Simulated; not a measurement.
# SrHfO3 (P4mm): the gap up the ladder of methods, part 2 of 2

Wanted: a ladder of band gaps for SrHfO3 (P4mm), from density functionals to G0W0.

Density functionals, hybrids and G0W0, plane waves, PAW. Known limits of the many-body steps: finite bands, screening cutoff and k mesh; no spin-orbit coupling in G0W0.

So far. Step 5 (PBE0 on the 4×4×4 mesh): Over mesh and listed points the gap is 6.086 eV, from k = (0.500, 0.500, 0.500) to k = Γ. The least direct gap found is 6.397 eV, at k = Γ. PBE0 against HSE06: 6.086 − 5.330 = +0.756 eV, with the same mesh, files and cutoff, and both edges at the same k points. Step 6 (G0W0@LDA, 4×4×4 mesh, 562 empty bands, screening to 230 …): Over 12 of 18 irreducible mesh points the G0W0 gap is 5.481 eV, from k = (-0.500, -0.500, -0.500) to k = Γ.

In doubt: masses and optical values from hybrid runs of this build are listed as unsure (steps 7, 8), which bears on the screening that GW takes from such a start.

## (7) G0W0@HSE06, 4×4×4 mesh, 261 empty bands, screening to 138 eV, PAW set soft_1 files

This step: G0W0 on HSE06, plane waves, PAW; PAW set soft_1.

File input.yaml:

```yaml
crystal:
  lattice:
    - [4.138109, 0.0, 0.0]
    - [0.0, 4.138109, 0.0]
    - [0.0, 0.0, 4.146736]
  atoms:
    - { symbol: Sr, position: [0.5, 0.5, 0.514816] }
    - { symbol: Hf, position: [0.0, 0.0, 0.992819] }
    - { symbol: O, position: [0.5, 0.0, 0.975217] }
    - { symbol: O, position: [0.0, 0.5, 0.975217] }
    - { symbol: O, position: [0.0, 0.0, 0.485932] }
kpoints:
  mp_grid: { grid: [4, 4, 4] }
hamiltonian:
  xc: hse06
  pseudopotentials: { kind: paw, paw: { folder: soft_1 } }
scf:
  occupations: { method: fixed }
gw:
  n_empty_bands: 261
  ecut_chi: 138
  qp_bands: [v2, c2]
  qp_kpoints: band_edges
  screening: { model: contour_deformation }
```

Started as:

```
$ dft run input.yaml --threads 3 --pin off --max-ram 92160MiB --backend cuda --events-out ev --progress --plain --runs-dir out --devices 1 --max-vram 13GiB
```

Numbers of over 12 decimals in the logs are rounded to 6 here.

What it wrote:

```text
GPUs: using 1 of 1 available (devices: 1).
[...]
GPU FFT provider: cuFFT
GPU libraries: cuBLAS 13.8.2, cuFFT 12.4.0, cuSOLVER 12.3.4
Crystal: 5 atoms, lattice volume = 71.008 Å³
Basis set: ecut = 420 eV, 1357 PW (Γ)
Bands: 33, of which v1, the nominal top of the filled ones, is band 27 counted from 1 (26 counted from 0)
Symmetry: 8 space group operations
[...]
k-points: 18 of 64 (time reversal used)
[...]
1    28     14.6806    -9.6568    -4.2679   -14.5300  0.8500    15.2882    15.2859  root
     1    29     15.7890   -10.7493    -4.2332   -15.6873  0.8396    16.4973    16.4938  root
[...]
17    26      9.0999   -25.7030     3.9746   -21.6653  0.7892     9.0368     9.0368  root
    17    27      9.0999   -25.7030     3.9746   -21.6653  0.7892     9.0368     9.0368  root
    17    28     16.9497    -7.2799    -4.1758   -12.1378  0.8561    17.6349    17.6318  root
    17    29     16.9497    -7.2799    -4.1758   -12.1378  0.8561    17.6349    17.6318  root
[key lines of the parts left out:]
Free energy (F): -20980.300247 eV
Fermi energy:    9.099907 eV
```

Run time: 47 s. Hardware: 1 × NVIDIA H100 80GB HBM3 (shared by 6 runs) with 3 threads of AMD EPYC 7R13 (Zen 3), shared host; peak memory 1.6 GiB.

Numbers from this step:

```yaml
bands_summed: 288
rpa_eps_infinity_on_this_mesh_eigenvalues: 3.426, 3.426, 3.426
plane_waves_in_the_screening_matrix: 251
g0w0_gap_over_the_corrected_points: 5.987 eV
k_of_the_valence_top: -0.5, -0.5, -0.5
k_of_the_conduction_bottom: 0, 0, 0
starting_gap_on_the_mesh: 5.330 eV
z_at_the_valence_top: 0.7892
z_at_the_conduction_bottom: 0.8520
least_direct_g0w0_gap_over_the_corrected_points: 6.313 eV
```

Over 10 of 18 irreducible mesh points the G0W0 gap is 5.987 eV, from k = (-0.500, -0.500, -0.500) to k = Γ. The HSE06 gap of this run on the mesh is 5.330 eV. The two states that bound the G0W0 gap lie that far apart at the start, so the correction of the gap is 5.987 − 5.330 = +0.657 eV. G0W0@HSE06 against G0W0@LDA with 288 bands (a further run, in the table below): 5.987 − 5.385 = +0.602 eV, with the same mesh, files and cutoffs, and both edges at the same k points.

## (8) G0W0@PBE0, 4×4×4 mesh, 261 empty bands, screening to 138 eV, PAW set soft_1 files

This step: G0W0 on PBE0, plane waves, PAW; PAW set soft_1.

input.yaml, as its differences from that of step 7:

```diff
@@ -14,3 +14,3 @@
 hamiltonian:
-  xc: hse06
+  xc: pbe0
   pseudopotentials: { kind: paw, paw: { folder: soft_1 } }
```

What it wrote:

```text
GPUs: using 1 of 1 available (devices: 1).
[...]
GPU FFT provider: cuFFT
GPU libraries: cuBLAS 13.8.2, cuFFT 12.4.0, cuSOLVER 12.3.4
Crystal: 5 atoms, lattice volume = 71.008 Å³
Basis set: ecut = 420 eV, 1357 PW (Γ)
Bands: 33, of which v1, the nominal top of the filled ones, is band 27 counted from 1 (26 counted from 0)
Symmetry: 8 space group operations
[...]
k-points: 18 of 64 (time reversal used)
[...]
1    28     15.0449    -9.6327    -4.1614   -14.1290  0.8579    15.3804    15.3798  root
     1    29     16.1652   -10.7155    -4.1232   -15.2686  0.8483    16.5961    16.5950  root
[...]
17    26      8.7055   -25.7054     3.8417   -22.0687  0.7998     8.9102     8.9106  root
    17    27      8.7055   -25.7054     3.8417   -22.0687  0.7998     8.9102     8.9106  root
    17    28     17.3172    -7.2700    -4.0645   -11.7567  0.8639    17.7404    17.7394  root
    17    29     17.3172    -7.2700    -4.0645   -11.7567  0.8639    17.7404    17.7394  root
[key lines of the parts left out:]
Free energy (F): -20978.087187 eV
Fermi energy:    8.705495 eV
```

The job ended after 51 s (1 × NVIDIA H100 80GB HBM3 (shared by 6 runs) with 3 threads; peak memory 1.7 GiB).

Numbers from this step:

| Property | Result |
| --- | --- |
| bands summed | 288 |
| RPA ε∞ on this mesh (eigenvalues) | 3.261, 3.262, 3.262 |
| plane waves in the screening matrix | 251 |
| G0W0 gap over the corrected points | 6.206 eV |
| k of the valence top | -0.5, -0.5, -0.5 |
| k of the conduction bottom | 0, 0, 0 |
| starting gap on the mesh | 6.086 eV |
| Z at the valence top | 0.7998 |
| Z at the conduction bottom | 0.8598 |
| least direct G0W0 gap over the corrected points | 6.533 eV |

Over 10 of 18 irreducible mesh points the G0W0 gap is 6.206 eV, from k = (-0.500, -0.500, -0.500) to k = Γ. The PBE0 gap of this run on the mesh is 6.086 eV. The two states that bound the G0W0 gap lie that far apart at the start, so the correction of the gap is 6.206 − 6.086 = +0.120 eV. G0W0@PBE0 against G0W0@HSE06 with 288 bands: 6.206 − 5.987 = +0.219 eV, with the same mesh, files and cutoffs, and both edges at the same k points.

## (9) Gap and time by level

Each gap is the least one over the points named; times are wall times on shared hosts, not benchmarks. A G0W0 time includes the run's own self-consistent start. Runs with listed points see these and the mesh alone, so an edge that moves elsewhere is missed. Rows marked * are further runs, not shown as steps, whose inputs differ from the G0W0 step on the same start in the columns given; solver thresholds can differ too. Symmetry makes (0.500, 0.500, 0.500) and (-0.500, -0.500, -0.500) one point.

```
     level   mesh       files, cutoff  bands summed, screening                            points  gap (eV)               valence top  conduction bottom  least direct gap (eV)   time
       LDA  6×6×6  soft_1 PAW, 420 eV                        -                     mesh and path     3.611     (0.500, 0.500, 0.500)                  Γ                  3.837  7.1 s
   LDA+SOC  6×6×6  soft_1 PAW, 420 eV                        -            mesh and listed points     3.549     (0.500, 0.500, 0.500)                  Γ                  3.692   12 s
     HSE06  4×4×4  soft_1 PAW, 420 eV                        -            mesh and listed points     5.330     (0.500, 0.500, 0.500)                  Γ                  5.648   21 s
      PBE0  4×4×4  soft_1 PAW, 420 eV                        -            mesh and listed points     6.086     (0.500, 0.500, 0.500)                  Γ                  6.397   19 s
 G0W0@LDA*  4×4×4  soft_1 PAW, 420 eV               119, 69 eV  12 of 18 irreducible mesh points     5.355  (-0.500, -0.500, -0.500)                  Γ                  5.644   15 s
 G0W0@LDA*  4×4×4  soft_1 PAW, 420 eV              288, 138 eV  12 of 18 irreducible mesh points     5.385  (-0.500, -0.500, -0.500)                  Γ                  5.683   22 s
  G0W0@LDA  4×4×4  soft_1 PAW, 420 eV              589, 230 eV  12 of 18 irreducible mesh points     5.481  (-0.500, -0.500, -0.500)                  Γ                  5.791   38 s
G0W0@HSE06  4×4×4  soft_1 PAW, 420 eV              288, 138 eV  10 of 18 irreducible mesh points     5.987  (-0.500, -0.500, -0.500)                  Γ                  6.313   47 s
 G0W0@PBE0  4×4×4  soft_1 PAW, 420 eV              288, 138 eV  10 of 18 irreducible mesh points     6.206  (-0.500, -0.500, -0.500)                  Γ                  6.533   51 s
```

## (10) What came out

```json
{"LDA, over mesh and path": "3.611 eV", "LDA+SOC, over mesh and listed points": "3.549 eV", "HSE06, over mesh and listed points": "5.330 eV", "PBE0, over mesh and listed points": "6.086 eV", "G0W0@LDA (589 bands, 4×4×4), over 12 of 18 irreducible mesh points": "5.481 eV", "G0W0@HSE06, over 10 of 18 irreducible mesh points": "5.987 eV", "G0W0@PBE0, over 10 of 18 irreducible mesh points": "6.206 eV", "known limits": "finite bands, screening cutoff and k mesh; no spin-orbit coupling in G0W0"}
```

**Reading.** The rows run from 3.549 eV (LDA+SOC) to 6.206 eV (G0W0@PBE0). They differ in mesh, bands and screening cutoff of G0W0 and the points over which the gap was sought as well as in level, so only pairs that share these are like for like. LDA+SOC against LDA: 3.549 − 3.611 = −0.062 eV, with the same mesh, set of files (read in its fully relativistic form for the spin-orbit run) and cutoff, and both edges at the same k points. The spin-orbit run sees mesh and listed points alone, so its gap is an upper bound: the coupling can move an edge off these points, the more so as this crystal has no centre of inversion, and the change over the zone, its sign included where it is small, is not known. PBE0 against HSE06: 6.086 − 5.330 = +0.756 eV, with the same mesh, files and cutoff, and both edges at the same k points. G0W0@HSE06 against G0W0@LDA with 288 bands: 5.987 − 5.385 = +0.602 eV, with the same mesh, files and cutoffs, and both edges at the same k points. G0W0@PBE0 against G0W0@HSE06 with 288 bands: 6.206 − 5.987 = +0.219 eV, with the same mesh, files and cutoffs, and both edges at the same k points. G0W0@LDA (589 bands, 4×4×4) moves the gap of its own start on the mesh by 5.481 − 3.607 = +1.874 eV, between the same two levels. Both edges that LDA shows over mesh and path lie at k points where levels were corrected. Levels at other points were not corrected, so a lower G0W0 gap elsewhere in the zone is not ruled out. G0W0@HSE06 moves the gap of its own start on the mesh by 5.987 − 5.330 = +0.657 eV, between the same two levels. Both edges that HSE06 shows over mesh and listed points lie at k points where levels were corrected. Levels at other points were not corrected, so a lower G0W0 gap elsewhere in the zone is not ruled out. G0W0@PBE0 moves the gap of its own start on the mesh by 6.206 − 6.086 = +0.120 eV, between the same two levels. Both edges that PBE0 shows over mesh and listed points lie at k points where levels were corrected. Levels at other points were not corrected, so a lower G0W0 gap elsewhere in the zone is not ruled out. What spin-orbit coupling does to the G0W0 levels was not computed, so no sum with the G0W0 gap is formed. For G0W0@LDA: from 119 bands and 69 eV to 589 bands and 230 eV the gap moves by 5.481 − 5.355 = +0.126 eV (rung by rung 5.355, 5.385, 5.481 eV); bands and screening cutoff rise together, so their parts are not told apart. A line in one over the bands through the two highest rungs gives 5.481 + (5.481 − 5.385) × 288 / (589 − 288) = 5.573 eV, and through the pair below 5.385 + (5.385 − 5.355) × 119 / (288 − 119) = 5.406 eV. The two differ by 0.167 eV, not under the 0.030 eV asked, so the law does not hold well over these rungs and the limit is not known. The other G0W0 rows are shown at one basis each (288 bands), so their distance from the limit is not known here. The G0W0 runs are scalar-relativistic. No pair of G0W0 runs that differ in the mesh alone is shown (4×4×4 is a supercell whose nearest images lie 17 Å apart), so the error from the mesh is not known here. G0W0@LDA runs of this series with other atomic data on the same mesh, not shown as steps, give 5.394 eV (hard PAW, 930 eV, 288 bands, screening to 138 eV; the table's row with the same empty bands and screening cutoff has 5.385 eV); where bands and cutoffs differ too, the part of the files is not isolated.

[Paths, hosts, dates, memory and timing lines, banners, echoed tables and standing remarks are left out of the program output.]

[Logs are printed without paths, hosts, clocks, repeated set-up lines and the standing remarks that a program may print on its own settings, such as how far it seeks lower states.]

[Runs of the session that timed out or met a known fault of the program may be left out.]

[Cells called generated may have been cut or substituted from an entry of the Crystallography Open Database or the Materials Project.]

[Hosts, paths, dates, database ids (printed as entryN), source tags and the programs' standing remarks are cut or masked in the printed files.]

[Where an RPA ε∞ is given, it is that of the G0W0 mesh and is not shown converged in it. Names of k-points follow the symmetry that the program found, which can be lower than the space group named. Band edges on a path are those of the sampled points; other points can move an edge, and change direct to indirect where valleys lie close.]

[Hybrid gaps are those of their k-mesh and are not shown converged in it.]
